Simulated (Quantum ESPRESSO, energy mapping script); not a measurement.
# NaNiO2: J from the energies of magnetic orders, part 2 of 2

Wanted: the magnetic order of NaNiO2, its couplings and an estimate of its ordering temperature, by PBE+U (3 eV), QE, GBRV.

PBE with U = 3 eV on Ni d, ortho-atomic projectors; plane waves, U on orthogonalised atomic orbitals unless named otherwise, collinear spin, no spin–orbit coupling.

So far. Step 4 (Run 3 (parallel; cell B, 8 atoms)): The run ends ferromagnetic. For each magnetic atom its energy differs from the parallel run of the first cell by 0.21 meV, an error that one common reference would have brought in. Step 5 (Order 4: compensated +−, cell B of 8 atoms): The run ends antiferromagnetic, 3.28 meV a magnetic atom above the parallel order of its cell, a difference that unlike orbital or electronic states can set, not exchange alone.

## (6) Order 5: parallel, cell C of 8 atoms

Level of this step: PBE with U = 3 eV on Ni d, ortho-atomic projectors, GBRV potentials (Quantum ESPRESSO).

The parallel order again, as the reference for this cell.

This run holds the same structure in another cell (b 5.330 → 3.024 Å, c 5.590 → 10.567 Å, α 110.5 → 96.8°, γ 90.0 → 118.2°).

Input file pw.in:

```
&control
  calculation = 'scf'
  prefix = 'pw'
  outdir = './tmp/'
  pseudo_dir = './pseudo/'
  verbosity = 'low'
/
&system
  ibrav = 0
  nat = 8
  ntyp = 3
  ecutwfc = 45
  ecutrho = 360
  nbnd = 55
  occupations = 'smearing'
  smearing = 'fd'
  degauss = 0.00367493
  nspin = 2
  starting_magnetization(1) = 0.1111
/
&electrons
  conv_thr = 2.0e-08
  electron_maxstep = 120
  mixing_beta = 0.3
  mixing_mode = 'plain'
/
ATOMIC_SPECIES
  Ni 58.6934 Ni.upf
  Na 22.9898 Na.upf
  O 15.9990 O.upf
CELL_PARAMETERS angstrom
  0.00000000 2.86000000 0.00000000
  2.66500000 -1.43000000 0.00000000
  -1.41468148 0.00000000 -10.47199508
ATOMIC_POSITIONS crystal
  Ni 0.50000000 0.00000000 0.50000000
  Ni 0.00000000 0.00000000 0.00000000
  Na 0.75000000 0.50000000 0.25000000
  Na 0.25000000 0.50000000 0.75000000
  O 0.38050000 0.76100000 0.10250000
  O 0.88050000 0.76100000 0.60250000
  O 0.11950000 0.23900000 0.39750000
  O 0.61950000 0.23900000 0.89750000
K_POINTS automatic
  8 8 2 0 0 0
HUBBARD {ortho-atomic}
U Ni-3d 3
```

The run is started by

```sh
OMP_NUM_THREADS=1 mpirun -n 8 pw.x -nk 8 -in pw.in > pw.out
```

The program printed:

```text
[banner, memory and clock lines left out]
Program PWSCF v.7.5 starts
[...]
unit-cell volume          =     538.6284 (a.u.)^3
     number of atoms/cell      =            8
[...]
number of electrons       =        78.00
     number of Kohn-Sham states=           55
     kinetic-energy cutoff     =      45.0000  Ry
     charge density cutoff     =     360.0000  Ry
[...]
The total energy is F=E-TS. E is the sum of the following terms:
     one-electron contribution =    -690.87903221 Ry
     hartree contribution      =     383.16129274 Ry
     xc contribution           =    -129.04515392 Ry
     ewald contribution        =    -569.73519437 Ry
     Hubbard energy            =       0.16561994 Ry
     total magnetization       =     2.00 Bohr mag/cell
     absolute magnetization    =     2.17 Bohr mag/cell
     convergence has been achieved in  20 iterations
[key lines of the parts left out:]
!    total energy              =   -1006.33257044 Ry
the Fermi energy is     9.1213 ev
```

It took 54 s on 8 MPI ranks of Arm Neoverse V2, shared host; peak memory 1.2 GiB; 7.2 min of CPU time.

The run ends ferromagnetic. For each magnetic atom its energy differs from the parallel run of the first cell by 0.18 meV, an error that one common reference would have brought in.

## (7) Compensated +− start in cell C (8 atoms)

This order reverses 0 of the 2 neighbours at 2.86 Å, 0 of the 4 neighbours at 3.02 Å and 4 of the 4 neighbours at 5.47 Å, counted for an average magnetic atom.

pw.in, as its differences from that of step 6:

```diff
@@ -10,6 +10,6 @@
   nat = 8
-  ntyp = 3
+  ntyp = 4
   ecutwfc = 45
   ecutrho = 360
-  nbnd = 55
+  nbnd = 52
   occupations = 'smearing'
@@ -19,2 +19,3 @@
   starting_magnetization(1) = 0.1111
+  starting_magnetization(2) = -0.1111
 /
@@ -27,3 +28,4 @@
 ATOMIC_SPECIES
-  Ni 58.6934 Ni.upf
+  Ni1 58.6934 Ni.upf
+  Ni2 58.6934 Ni.upf
   Na 22.9898 Na.upf
@@ -35,4 +37,4 @@
 ATOMIC_POSITIONS crystal
-  Ni 0.50000000 0.00000000 0.50000000
-  Ni 0.00000000 0.00000000 0.00000000
+  Ni1 0.50000000 0.00000000 0.50000000
+  Ni2 0.00000000 0.00000000 0.00000000
   Na 0.75000000 0.50000000 0.25000000
@@ -46,2 +48,3 @@
 HUBBARD {ortho-atomic}
-U Ni-3d 3
+U Ni1-3d 3
+U Ni2-3d 3
```

The program printed:

```text
[banner, memory and clock lines left out]
Program PWSCF v.7.5 starts
[...]
unit-cell volume          =     538.6284 (a.u.)^3
     number of atoms/cell      =            8
[...]
number of electrons       =        78.00
     number of Kohn-Sham states=           52
     kinetic-energy cutoff     =      45.0000  Ry
     charge density cutoff     =     360.0000  Ry
[...]
The total energy is F=E-TS. E is the sum of the following terms:
     one-electron contribution =    -690.88090216 Ry
     hartree contribution      =     383.16260026 Ry
     xc contribution           =    -129.04476183 Ry
     ewald contribution        =    -569.73519437 Ry
     Hubbard energy            =       0.16575886 Ry
     total magnetization       =    -0.00 Bohr mag/cell
     absolute magnetization    =     2.16 Bohr mag/cell
     convergence has been achieved in  20 iterations
[key lines of the parts left out:]
!    total energy              =   -1006.33257334 Ry
the Fermi energy is     9.1492 ev
```

Elapsed: 52 s, on 8 MPI ranks; peak memory 1.2 GiB.

The run ends antiferromagnetic, 0.12 meV a magnetic atom below the parallel order of its cell, a difference that unlike orbital or electronic states can set, not exchange alone.

## (8) Order 7: parallel, cell D of 8 atoms

The parallel order again, as the reference for this cell.

This run holds the same structure in another cell (a 2.860 → 3.024 Å, b 3.024 → 5.050 Å, c 10.567 → 5.474 Å, α 96.8 → 106.9°, β 90.0 → 90.6°, γ 118.2 → 93.6°).

Input file pw.in:

```
&control
  calculation = 'scf'
  prefix = 'pw'
  outdir = './tmp/'
  pseudo_dir = './pseudo/'
  verbosity = 'low'
/
&system
  ibrav = 0
  nat = 8
  ntyp = 3
  ecutwfc = 45
  ecutrho = 360
  nbnd = 55
  occupations = 'smearing'
  smearing = 'fd'
  degauss = 0.00367493
  nspin = 2
  starting_magnetization(1) = 0.1111
/
&electrons
  conv_thr = 2.0e-08
  electron_maxstep = 120
  mixing_beta = 0.3
  mixing_mode = 'plain'
/
ATOMIC_SPECIES
  Ni 58.6934 Ni.upf
  Na 22.9898 Na.upf
  O 15.9990 O.upf
CELL_PARAMETERS angstrom
  -2.66500000 1.43000000 0.00000000
  2.66500000 4.29000000 0.00000000
  -0.70734074 -1.43000000 -5.23599754
ATOMIC_POSITIONS crystal
  Ni 0.50000000 0.50000000 0.00000000
  Ni 0.00000000 0.00000000 0.00000000
  Na 0.00000000 0.50000000 0.50000000
  Na 0.50000000 0.00000000 0.50000000
  O 0.48050000 0.24150000 0.20500000
  O 0.98050000 0.74150000 0.20500000
  O 0.51950000 0.75850000 0.79500000
  O 0.01950000 0.25850000 0.79500000
K_POINTS automatic
  7 5 4 0 0 0
HUBBARD {ortho-atomic}
U Ni-3d 3
```

The program printed:

```text
[banner, memory and clock lines left out]
Program PWSCF v.7.5 starts
[...]
unit-cell volume          =     538.6284 (a.u.)^3
     number of atoms/cell      =            8
[...]
number of electrons       =        78.00
     number of Kohn-Sham states=           55
     kinetic-energy cutoff     =      45.0000  Ry
     charge density cutoff     =     360.0000  Ry
[...]
The total energy is F=E-TS. E is the sum of the following terms:
     one-electron contribution =    -690.87874594 Ry
     hartree contribution      =     383.16096567 Ry
     xc contribution           =    -129.04512961 Ry
     ewald contribution        =    -569.73519437 Ry
     Hubbard energy            =       0.16562268 Ry
     total magnetization       =     2.00 Bohr mag/cell
     absolute magnetization    =     2.17 Bohr mag/cell
     convergence has been achieved in  19 iterations
[key lines of the parts left out:]
!    total energy              =   -1006.33258047 Ry
the Fermi energy is     9.1245 ev
```

Wall time 81 s (8 MPI ranks); peak memory 1.3 GiB; 11 min of CPU time.

The run ends ferromagnetic. For each magnetic atom its energy differs from the parallel run of the first cell by 0.10 meV, an error that one common reference would have brought in.

## (9) Compensated +− start in cell D (8 atoms)

This order reverses 2 of the 2 neighbours at 2.86 Å, 2 of the 4 neighbours at 3.02 Å and 2 of the 4 neighbours at 5.47 Å, counted for an average magnetic atom.

pw.in, as its differences from that of step 8:

```diff
@@ -10,6 +10,6 @@
   nat = 8
-  ntyp = 3
+  ntyp = 4
   ecutwfc = 45
   ecutrho = 360
-  nbnd = 55
+  nbnd = 52
   occupations = 'smearing'
@@ -19,2 +19,3 @@
   starting_magnetization(1) = 0.1111
+  starting_magnetization(2) = -0.1111
 /
@@ -27,3 +28,4 @@
 ATOMIC_SPECIES
-  Ni 58.6934 Ni.upf
+  Ni1 58.6934 Ni.upf
+  Ni2 58.6934 Ni.upf
   Na 22.9898 Na.upf
@@ -35,4 +37,4 @@
 ATOMIC_POSITIONS crystal
-  Ni 0.50000000 0.50000000 0.00000000
-  Ni 0.00000000 0.00000000 0.00000000
+  Ni1 0.50000000 0.50000000 0.00000000
+  Ni2 0.00000000 0.00000000 0.00000000
   Na 0.00000000 0.50000000 0.50000000
@@ -46,2 +48,3 @@
 HUBBARD {ortho-atomic}
-U Ni-3d 3
+U Ni1-3d 3
+U Ni2-3d 3
```

The program printed:

```text
[banner, memory and clock lines left out]
Program PWSCF v.7.5 starts
[...]
unit-cell volume          =     538.6284 (a.u.)^3
     number of atoms/cell      =            8
[...]
number of electrons       =        78.00
     number of Kohn-Sham states=           52
     kinetic-energy cutoff     =      45.0000  Ry
     charge density cutoff     =     360.0000  Ry
[...]
The total energy is F=E-TS. E is the sum of the following terms:
     one-electron contribution =    -690.86749700 Ry
     hartree contribution      =     383.15197458 Ry
     xc contribution           =    -129.04617103 Ry
     ewald contribution        =    -569.73519437 Ry
     Hubbard energy            =       0.16489038 Ry
     total magnetization       =     0.00 Bohr mag/cell
     absolute magnetization    =     2.25 Bohr mag/cell
     convergence has been achieved in  18 iterations
[key lines of the parts left out:]
!    total energy              =   -1006.33206751 Ry
the Fermi energy is     9.1187 ev
```

Elapsed: 73 s, on 8 MPI ranks; peak memory 1.3 GiB; 9.8 min of CPU time.

The run ends antiferromagnetic, 3.39 meV a magnetic atom above the parallel order of its cell, a difference that unlike orbital or electronic states can set, not exchange alone.

## (10) Mapping onto a Heisenberg model

Each energy difference is a sum of couplings weighted by the pairs that the order reverses. A few near shells are fitted to the differences by least squares. Energies are those extrapolated to zero occupation width, not the free energies F.

The orders side by side; each is measured from the parallel order in the same cell and on the same mesh:

```csv
order,atoms,energy (meV a magnetic atom),moments (μB),moments kept as typed,"opposed neighbours at 2.86, 3.02, 5.47 Å"
parallel in cell A,8,0.00,0.84,yes,"0, 0, 0"
compensated +− in cell A,8,3.73,0.84,yes,"2, 2, 2"
parallel in cell B,8,0.00,0.84,yes,"0, 0, 0"
compensated +− in cell B,8,3.28,0.86,yes,"0, 4, 4"
parallel in cell C,8,0.00,0.84,yes,"0, 0, 0"
compensated +− in cell C,8,-0.12,0.84,yes,"0, 0, 4"
parallel in cell D,8,0.00,0.84,yes,"0, 0, 0"
compensated +− in cell D,8,3.39,0.84,yes,"2, 2, 2"
```

The Heisenberg fit (each pair counts twice, positive J is ferromagnetic):

```csv
pair,distance (Å),neighbours,J (meV)
Ni–Ni,2.86,2,0.481
Ni–Ni,3.02,4,0.425
Ni–Ni,5.47,4,-0.0146
```

## (11) What came out

```yaml
couplings: not to be trusted
```

In words: The warning signs here (open shells started apart) can come from unlike orbital states, and these open shells were not started from one set of occupation matrices, so the fitted couplings are not taken as the crystal's.

[Logs and program files are shortened in this print: banners, set-up blocks, solver, clock and traceback lines can be left out without a mark of their own.]

[Logs are printed without paths, hosts, clocks, repeated set-up lines and the standing remarks that a program may print on its own settings, such as how far it seeks lower states.]

[Hosts, paths, dates, database ids (printed as entryN), source tags and the programs' standing remarks are cut or masked in the printed files.]

[Where a cell is said to come from a database of computed structures, the database is the Materials Project.]
